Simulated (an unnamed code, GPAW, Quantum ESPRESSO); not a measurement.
# Monolayer T-MnBr2: surface electronic structure, part 4 of 8

Wanted: the bands by layer, the work function or ionisation potential, and valence spectra of monolayer T-MnBr2.

unnamed code, Quantum ESPRESSO 7.5 and GPAW 26.7.0; DFT, LDA, plane-wave PAW, default files, scalar-relativistic (the session's first sound run).

So far, gap on the k-mesh (eV): step 2 (the crystal that the slab is cut from) 1.09.

## (4) Layer-resolved bands, DOS and potential (continued)

Regions along c: top from 10.2 to 14.6 Å, middle from 8.3 to 9.8 Å.

States with weight above 0.08 nearest the zero at K of the zone, within the window kept, -6.4 to 5.0 eV (levels that the program groups as degenerate share a row):

```
E (eV)  weight, total  weight, top  weight, middle  spin
 -4.34           1.00         0.37            0.08    up
 -4.22           2.00         0.39            1.02    up
 -4.05           1.00         0.37            0.07  down
 -3.37           2.00         0.55            0.59  down
 -2.57           1.00         0.01            0.89    up
 -2.25           2.00         0.10            1.70    up
 -0.89           2.00         0.30            1.24    up
  1.13           1.00         0.03            0.85  down
  1.32           2.00         0.07            1.77  down
  2.15           2.00         0.14            1.59  down
```

States with weight above 0.08 nearest the zero at Γ of the zone, within the window kept, -6.4 to 5.0 eV (levels that the program groups as degenerate share a row):

```
E (eV)  weight, total  weight, top  weight, middle  spin
 -2.87           1.00         0.30            0.21  down
 -2.82           2.00         0.03            1.83    up
 -2.46           1.00         0.07            0.71    up
 -2.17           2.00         0.73            0.17    up
 -1.96           2.00         0.73            0.16  down
 -0.35           2.00         0.48            0.89    up
  0.81           2.00         0.05            1.74  down
  0.97           1.00         0.09            0.68  down
  2.21           2.00         0.26            1.42  down
  2.79           1.00         0.30            0.23    up
```

States with weight above 0.08 nearest the zero at M of the zone, within the window kept, -6.4 to 5.0 eV (levels that the program groups as degenerate share a row):

```
E (eV)  weight, total  weight, top  weight, middle  spin
 -2.88           1.00         0.05            0.79    up
 -2.50           1.00         0.00            0.97    up
 -2.31           1.00         0.02            0.92    up
 -0.58           1.00         0.13            0.63    up
 -0.51           1.00         0.22            0.49    up
  0.35           1.00         0.08            0.72  down
  1.40           1.00         0.01            0.96  down
  1.50           1.00         0.01            0.92  down
  2.29           1.00         0.10            0.74  down
  2.48           1.00         0.06            0.81  down
```

The largest force component on a free atom is 0.075 eV/Å. The relaxation held a dispersion term that this run leaves out, so the two needn't agree; the term doesn't enter the levels. At the Fermi level the DOS is 0.00 states/eV a cell, a small value.

## (5) Quantum ESPRESSO: self-consistent run

This step: DFT, LDA, plane waves, ultrasoft GBRV pseudopotentials, scalar-relativistic (Quantum ESPRESSO 7.5).

The main run's cell is run in Quantum ESPRESSO, with other potentials, to see which digits hang on the program.

Contents of scf.in:

```
&control
  calculation = 'scf'
  prefix = 'pes'
  outdir = './tmp'
  pseudo_dir = './pp'
  tprnfor = .true.
/
&system
  ibrav = 0
  nat = 3
  ntyp = 2
  ecutwfc = 40.0
  ecutrho = 200.0
  occupations = 'smearing'
  nbnd = 24
  smearing = 'fd'
  degauss = 0.00147
  nspin = 2
  starting_magnetization(2) = 0.267
/
&electrons
  conv_thr = 3e-09
  mixing_beta = 0.3
  electron_maxstep = 120
  mixing_mode = 'local-TF'
/
ATOMIC_SPECIES
Br 79.9040 br_lda_v1.4.uspp.F.UPF
Mn 54.9380 mn_lda_v1.5.uspp.F.UPF
CELL_PARAMETERS angstrom
 3.671574098 0.000000000 -0.000000000
 -1.835787049 3.179676441 0.000000000
 -0.000000000 0.000000000 18.095000000
ATOMIC_POSITIONS crystal
Br 0.333333333 0.666666667 0.583247284
Mn 0.000000000 -0.000000000 0.500000000
Br 0.666666667 0.333333333 0.416752716
K_POINTS automatic
12 12 1 0 0 0
```

The run is started by

```console
$ OMP_NUM_THREADS=1 mpirun -n 8 pw.x -nk 8 -in scf.in > scf.out
```

Numbers of over 12 decimals in the logs are rounded to 6 here.

What it wrote:

```text
Program PWSCF v.7.5 starts

     This program is part of the open-source Quantum ESPRESSO suite
     for quantum simulation of materials; please cite
         "P. Giannozzi et al., J. Phys.:Condens. Matter 21 395502 (2009);
         "P. Giannozzi et al., J. Phys.:Condens. Matter 29 465901 (2017);
         "P. Giannozzi et al., J. Chem. Phys. 152 154105 (2020);
          URL
     in publications or presentations arising from this work. More details at

     Parallel version (MPI & OpenMP), running on       8 processor cores
     Number of MPI processes:                 8
     Threads/MPI process:                     1

     MPI processes distributed on     1 nodes
     80283 MiB available memory on the printing compute node when the environment starts

     Current dimensions of program PWSCF are:
     Max number of different atomic species (ntypx) = 10
     Max number of k-points (npk) =  40000
     Max angular momentum in pseudopotentials (lmaxx) =  4
     Message from routine setup:
     using ibrav=0 with symmetry is DISCOURAGED, use correct ibrav instead

     K-points division:     npool     =       8
     Subspace diagonalization in iterative solution of the eigenvalue problem:
     a serial algorithm will be used

     G-vector sticks info
     --------------------
     sticks:   dense  smooth     PW     G-vecs:    dense   smooth      PW
     Sum         661     517    163                68097    48413    8049

     Using Slab Decomposition

     bravais-lattice index     =            0
     lattice parameter (alat)  =       6.9383  a.u.
     unit-cell volume          =    1425.5761 (a.u.)^3
     number of atoms/cell      =            3
     number of atomic types    =            2
     number of electrons       =        29.00
     number of Kohn-Sham states=           24
     kinetic-energy cutoff     =      40.0000  Ry
     charge density cutoff     =     200.0000  Ry
     scf convergence threshold =      3.0E-09
     mixing beta               =       0.3000
     number of iterations used =            8  local-TF  mixing
     Exchange-correlation=  SLA  PZ   NOGX NOGC
                           (   1   1   0   0   0   0   0)

     celldm(1)=   6.938269  celldm(2)=   0.000000  celldm(3)=   0.000000
     celldm(4)=   0.000000  celldm(5)=   0.000000  celldm(6)=   0.000000

     crystal axes: (cart. coord. in units of alat)
               a(1) = (   1.000000   0.000000  -0.000000 )
               a(2) = (  -0.500000   0.866025   0.000000 )
               a(3) = (  -0.000000   0.000000   4.928404 )

     reciprocal axes: (cart. coord. in units 2 pi/alat)
               b(1) = (  1.000000  0.577350  0.000000 )
               b(2) = ( -0.000000  1.154701 -0.000000 )
               b(3) = (  0.000000  0.000000  0.202905 )

     PseudoPot. # 1 for Br read from file:
     ./pp/br_lda_v1.4.uspp.F.UPF
     Pseudo is Ultrasoft + core correction, Zval =  7.0
     Generated by new atomic code, or converted to UPF format
     Using radial grid of  879 points,  6 beta functions with:
                l(1) =   0
                l(2) =   0
                l(3) =   1
                l(4) =   1
                l(5) =   2
                l(6) =   2
     Q(r) pseudized with  8 coefficients,  rinner =    1.100   1.100   1.100
                                                       1.100   1.100

     PseudoPot. # 2 for Mn read from file:
     ./pp/mn_lda_v1.5.uspp.F.UPF
     Pseudo is Ultrasoft + core correction, Zval = 15.0
     Generated by new atomic code, or converted to UPF format
     Using radial grid of  859 points,  6 beta functions with:
                l(1) =   0
                l(2) =   0
                l(3) =   1
                l(4) =   1
                l(5) =   2
                l(6) =   2
     Q(r) pseudized with  8 coefficients,  rinner =    0.950   0.950   0.950
                                                       0.950   0.950

     atomic species   valence    mass     pseudopotential
     Br                7.00    79.90400     Br( 1.00)
     Mn               15.00    54.93800     Mn( 1.00)

     Starting magnetic structure
     atomic species   magnetization
     Br              0.000
     Mn              0.267

     12 Sym. Ops., with inversion, found

   Cartesian axes

     site n.     atom                  positions (alat units)
         1        Br     tau(   1) = (  -0.0000000   0.5773503   2.8744782  )
         2        Mn     tau(   2) = (   0.0000000   0.0000000   2.4642019  )
         3        Br     tau(   3) = (   0.5000000   0.2886751   2.0539257  )

     number of k points=    19  Fermi-Dirac smearing, width (Ry)=  0.0015
                       cart. coord. in units 2pi/alat
        k(    1) = (   0.0000000   0.0000000   0.0000000), wk =   0.0069444
        k(    2) = (   0.0000000   0.0962250   0.0000000), wk =   0.0416667
        k(    3) = (   0.0000000   0.1924501   0.0000000), wk =   0.0416667
        k(    4) = (   0.0000000   0.2886751   0.0000000), wk =   0.0416667
        k(    5) = (   0.0000000   0.3849002   0.0000000), wk =   0.0416667
        k(    6) = (   0.0000000   0.4811252   0.0000000), wk =   0.0416667
        k(    7) = (   0.0000000  -0.5773503   0.0000000), wk =   0.0208333
        k(    8) = (   0.0833333   0.1443376   0.0000000), wk =   0.0416667
        k(    9) = (   0.0833333   0.2405626   0.0000000), wk =   0.0833333
        k(   10) = (   0.0833333   0.3367877   0.0000000), wk =   0.0833333
        k(   11) = (   0.0833333   0.4330127   0.0000000), wk =   0.0833333
        k(   12) = (   0.0833333   0.5292377   0.0000000), wk =   0.0833333
        k(   13) = (   0.1666667   0.2886751   0.0000000), wk =   0.0416667
        k(   14) = (   0.1666667   0.3849002   0.0000000), wk =   0.0833333
        k(   15) = (   0.1666667   0.4811252   0.0000000), wk =   0.0833333
        k(   16) = (   0.1666667   0.5773503   0.0000000), wk =   0.0416667
        k(   17) = (   0.2500000   0.4330127   0.0000000), wk =   0.0416667
        k(   18) = (   0.2500000   0.5292377   0.0000000), wk =   0.0833333
        k(   19) = (   0.3333333   0.5773503   0.0000000), wk =   0.0138889

     Dense  grid:    68097 G-vectors     FFT dimensions: (  32,  32, 160)

     Smooth grid:    48413 G-vectors     FFT dimensions: (  27,  27, 144)

     Check: negative core charge=   -0.000011
     Generating pointlists ...
     new r_m :   0.2922 (alat units)  2.0271 (a.u.) for type    1
[...]
ethr =  4.09E-09,  avg # of iterations =  1.5

     negative rho (up, down):  2.135E-04 9.516E-04

     total energy              =    -304.42226050 Ry
     estimated scf accuracy    <       0.00000034 Ry

     total magnetization       =     5.00 Bohr mag/cell
     absolute magnetization    =     5.00 Bohr mag/cell

     iteration # 12     ecut=    40.00 Ry     beta= 0.30
     Davidson diagonalization with overlap
     ethr =  1.17E-09,  avg # of iterations =  2.5

     negative rho (up, down):  2.212E-04 9.619E-04

     total energy              =    -304.42226059 Ry
     estimated scf accuracy    <       0.00000029 Ry

     total magnetization       =     5.00 Bohr mag/cell
     absolute magnetization    =     5.00 Bohr mag/cell

     iteration # 13     ecut=    40.00 Ry     beta= 0.30
     Davidson diagonalization with overlap
     ethr =  1.01E-09,  avg # of iterations =  1.5

     negative rho (up, down):  2.215E-04 9.636E-04

     total energy              =    -304.42226061 Ry
     estimated scf accuracy    <       0.00000002 Ry

     total magnetization       =     5.00 Bohr mag/cell
     absolute magnetization    =     5.00 Bohr mag/cell

     iteration # 14     ecut=    40.00 Ry     beta= 0.30
     Davidson diagonalization with overlap
     ethr =  6.67E-11,  avg # of iterations =  2.6

     negative rho (up, down):  2.232E-04 9.662E-04

     total energy              =    -304.42226062 Ry
     estimated scf accuracy    <          4.9E-09 Ry

     total magnetization       =     5.00 Bohr mag/cell
     absolute magnetization    =     5.00 Bohr mag/cell

     iteration # 15     ecut=    40.00 Ry     beta= 0.30
     Davidson diagonalization with overlap
     ethr =  1.70E-11,  avg # of iterations =  2.0

     negative rho (up, down):  2.240E-04 9.693E-04

     Magnetic moment per site  (integrated on atomic sphere of radius R)
     atom   1 (R=0.292)  charge=  5.0177  magn=  0.1382
     atom   2 (R=0.292)  charge= 13.2585  magn=  4.2859
     atom   3 (R=0.292)  charge=  5.0177  magn=  0.1382

     End of self-consistent calculation

 ------ SPIN UP ------------

          k = 0.0000 0.0000 0.0000 (  5967 PWs)   bands (ev):

   -82.1071 -51.2178 -51.2178 -51.2067 -17.5702 -16.9489  -7.1626  -5.6419
    -5.6419  -4.2734  -4.0165  -4.0165  -3.6556  -3.3852  -3.3852  -1.5575
    -1.5575   1.5683   2.7274   3.4338   3.5695   4.6692   5.4532   6.1256

          k = 0.0000 0.0962 0.0000 (  6014 PWs)   bands (ev):

   -82.1071 -51.2183 -51.2179 -51.2066 -17.5266 -16.9279  -7.1022  -5.7726
    -5.6275  -4.2611  -4.1708  -4.1380  -3.8354  -3.3188  -3.2885  -1.7998
    -1.6012   1.8708   3.1029   3.5412   3.6761   4.7251   5.5074   5.8356

          k = 0.0000 0.1925 0.0000 (  6040 PWs)   bands (ev):

   -82.1070 -51.2196 -51.2183 -51.2064 -17.4030 -16.8704  -6.9411  -6.0516
    -5.5930  -4.9859  -4.3644  -4.0538  -3.9130  -3.2570  -3.2452  -2.2034
    -1.6878   2.5385   3.6161   3.8424   4.0766   4.7676   5.5047   5.8368

          k = 0.0000 0.2887 0.0000 (  6078 PWs)   bands (ev):

   -82.1069 -51.2214 -51.2187 -51.2062 -17.2218 -16.7926  -6.7939  -6.3488
    -5.6793  -5.5642  -4.5515  -4.2247  -3.9683  -3.3146  -3.2767  -2.2858
    -1.7407   3.1004   3.4140   4.2475   4.4717   5.1650   5.6923   6.4305

          k = 0.0000 0.3849 0.0000 (  6090 PWs)   bands (ev):

   -82.1068 -51.2232 -51.2192 -51.2059 -17.0198 -16.7203  -7.0415  -6.5416
    -5.8553  -5.5696  -4.6336  -4.6085  -4.0139  -3.4685  -3.3491  -2.0857
    -1.7430   2.7147   3.4774   4.7281   4.8714   5.5518   5.9996   6.2064

          k = 0.0000 0.4811 0.0000 (  6100 PWs)   bands (ev):

   -82.1068 -51.2245 -51.2195 -51.2057 -16.8438 -16.6843  -7.4419  -6.6486
[...]
k = 0.0000-0.5774 0.0000 (  6078 PWs)   bands (ev):

[...]
k = 0.0833 0.1443 0.0000 (  6067 PWs)   bands (ev):

[...]
k = 0.0833 0.2406 0.0000 (  6069 PWs)   bands (ev):

[...]
k = 0.0833 0.3368 0.0000 (  6089 PWs)   bands (ev):

[...]
k = 0.0833 0.4330 0.0000 (  6093 PWs)   bands (ev):

[...]
k = 0.0833 0.5292 0.0000 (  6101 PWs)   bands (ev):

[...]
k = 0.1667 0.2887 0.0000 (  6085 PWs)   bands (ev):

[...]
k = 0.1667 0.3849 0.0000 (  6108 PWs)   bands (ev):

[...]
k = 0.1667 0.4811 0.0000 (  6122 PWs)   bands (ev):

[...]
k = 0.1667 0.5774 0.0000 (  6119 PWs)   bands (ev):

[...]
k = 0.2500 0.4330 0.0000 (  6133 PWs)   bands (ev):

[...]
------ SPIN DOWN ----------

[...]
k = 0.0000-0.5774 0.0000 (  6078 PWs)   bands (ev):

[...]
k = 0.0833 0.5292 0.0000 (  6101 PWs)   bands (ev):

[...]
k = 0.1667 0.2887 0.0000 (  6085 PWs)   bands (ev):

[...]
k = 0.1667 0.3849 0.0000 (  6108 PWs)   bands (ev):

[...]
k = 0.1667 0.4811 0.0000 (  6122 PWs)   bands (ev):

[...]
k = 0.1667 0.5774 0.0000 (  6119 PWs)   bands (ev):

[...]
k = 0.2500 0.4330 0.0000 (  6133 PWs)   bands (ev):

[...]
-5.4488  -4.8606  -4.8606  -4.3477  -0.1856  -0.0414   0.2435   0.7689
     1.1734   4.1573   4.8334   5.3199   6.0538   6.7222   6.8278   6.9056

          k = 0.2500 0.5292 0.0000 (  6105 PWs)   bands (ev):

   -77.3954 -46.6661 -46.6631 -46.6392 -16.5232 -16.4622  -6.6216  -6.1444
    -5.7096  -5.1039  -4.6993  -4.5019  -0.1823   0.0933   0.1995   0.8478
     1.1239   4.0386   5.0748   5.4669   6.6659   6.9457   7.1024   7.2638

          k = 0.3333 0.5774 0.0000 (  6105 PWs)   bands (ev):

   -77.3954 -46.6648 -46.6648 -46.6392 -16.4730 -16.4730  -6.4147  -6.0726
    -6.0726  -5.2810  -4.5921  -4.5921  -0.0656   0.1220   0.1220   0.9655
     0.9655   4.1321   5.3619   5.3619   6.8527   7.1682   7.3610   7.3612

     the Fermi energy is    -1.2095 ev

!    total energy              =    -304.42226062 Ry
     estimated scf accuracy    <          6.5E-10 Ry
     smearing contrib. (-TS)   =      -0.00000000 Ry
     internal energy E=F+TS    =    -304.42226062 Ry

     The total energy is F=E-TS. E is the sum of the following terms:
     one-electron contribution =   -1020.30797624 Ry
     hartree contribution      =     511.51285088 Ry
     xc contribution           =     -78.13060884 Ry
     ewald contribution        =     282.50347358 Ry

     total magnetization       =     5.00 Bohr mag/cell
     absolute magnetization    =     5.00 Bohr mag/cell

     convergence has been achieved in  15 iterations

     negative rho (up, down):  2.240E-04 9.693E-04

     Forces acting on atoms (cartesian axes, Ry/au):

     atom    1 type  1   force =    -0.00000000   -0.00000000    0.00345768
     atom    2 type  2   force =    -0.00000000    0.00000000    0.00000000
     atom    3 type  1   force =     0.00000000   -0.00000000   -0.00345768

     Total force =     0.004890     Total SCF correction =     0.000005

     XML data file, charge density, pseudopotentials, collected wavefunctions

     Called by init_run:

     Called by electrons:

     Called by c_bands:

     Called by *egterg:

     Called by h_psi:

     General routines

     Parallel routines

=------------------------------------------------------------------------------=
   JOB DONE.
=------------------------------------------------------------------------------=
```

This step gave:

```
free energy            : -4141.8759 eV
Fermi energy           : -1.210 eV
absolute magnetization : 5 μB
magnetization          : 5 μB
site moments           : 0.1382, 4.286, 0.1382 μB
gap on the k-mesh      : 0.7033 eV
```

The cell carries a net spin moment of 5.00 μB and an absolute one of 5.00 μB.

## (6) Quantum ESPRESSO: planar potential

pp.x writes the bare plus Hartree potential and average.x takes its planar mean, whose flat part in the vacuum is the vacuum level.

Contents of pp.in:

```
&inputpp
  prefix = 'pes'
  outdir = './tmp'
  filplot = 'v.dat'
  plot_num = 11
/
```

Contents of average.in:

```
1
v.dat
1.0
400
3
3.779
```

The run is started by

```console
$ OMP_NUM_THREADS=1 pp.x -in pp.in > pp.out
$ OMP_NUM_THREADS=1 average.x < average.in > average.out
```

What it wrote:

```text
[banner, memory and clock lines left out]
Program POST-PROC v.7.5 starts

          URL

     ./tmp/pes.save/

     IMPORTANT: XC functional enforced from input :
     Exchange-correlation= PZ
                           (   1   1   0   0   0   0   0)
     Any further DFT definition will be discarded
     Please, verify this is what you really want

     G-vector sticks info

     Check: negative core charge=   -0.000011

     negative rho (up, down):  2.240E-04 9.693E-04

     Calling punch_plot, plot_num =  11
     Writing data to file  v.dat
     Message from routine chdens:
     namelist plot not found or invalid, exiting
```

This step gave:

| Property | Result |
| --- | --- |
| ionisation potential, upper face | 5.607 eV |
| upper vacuum level less the lowest empty level (Kohn–Sham affinity) | 4.904 eV |
| ionisation potential, lower face | 5.607 eV |

From the valence-band maximum. The planar mean, electrostatic potential by z:

```
z (Å)  planar mean, electrostatic potential (eV)
  0.0                                       5.61
  0.5                                       5.61
  1.0                                       5.61
  1.5                                       5.61
  2.0                                       5.61
  2.5                                       5.61
  3.0                                       5.61
  3.5                                       5.61
  4.0                                       5.61
  4.5                                       5.60
  5.0                                       5.59
  5.5                                       5.54
  6.0                                       5.25
  6.5                                       3.85
  7.0                                     -0.666
  7.5                                       7.57
  8.0                                      -2.09
  8.5                                      -4.51
  9.0                                      -13.0
  9.5                                      -6.08
 10.0                                      -3.41
 10.5                                       7.32
 11.0                                      0.155
 11.5                                       3.23
 12.0                                       5.13
 12.5                                       5.51
 13.0                                       5.59
 13.5                                       5.60
 14.0                                       5.61
 14.5                                       5.61
 15.0                                       5.61
 15.5                                       5.61
 16.0                                       5.61
 16.5                                       5.61
 17.0                                       5.61
 17.5                                       5.61
 18.0                                       5.61
```

(Part 4 of 8 ends here.)

[Logs are printed without paths, hosts, clocks, repeated set-up lines and the standing remarks that a program may print on its own settings, such as how far it seeks lower states.]

[Hosts, paths, dates, database ids (printed as entryN), source tags and the programs' standing remarks are cut or masked in the printed files.]

[Maps of the electrostatic potential energy from the unnamed code leave out the sawtooth potential of an applied field or a dipole correction, so their vacuum need not be flat; work functions include it.]
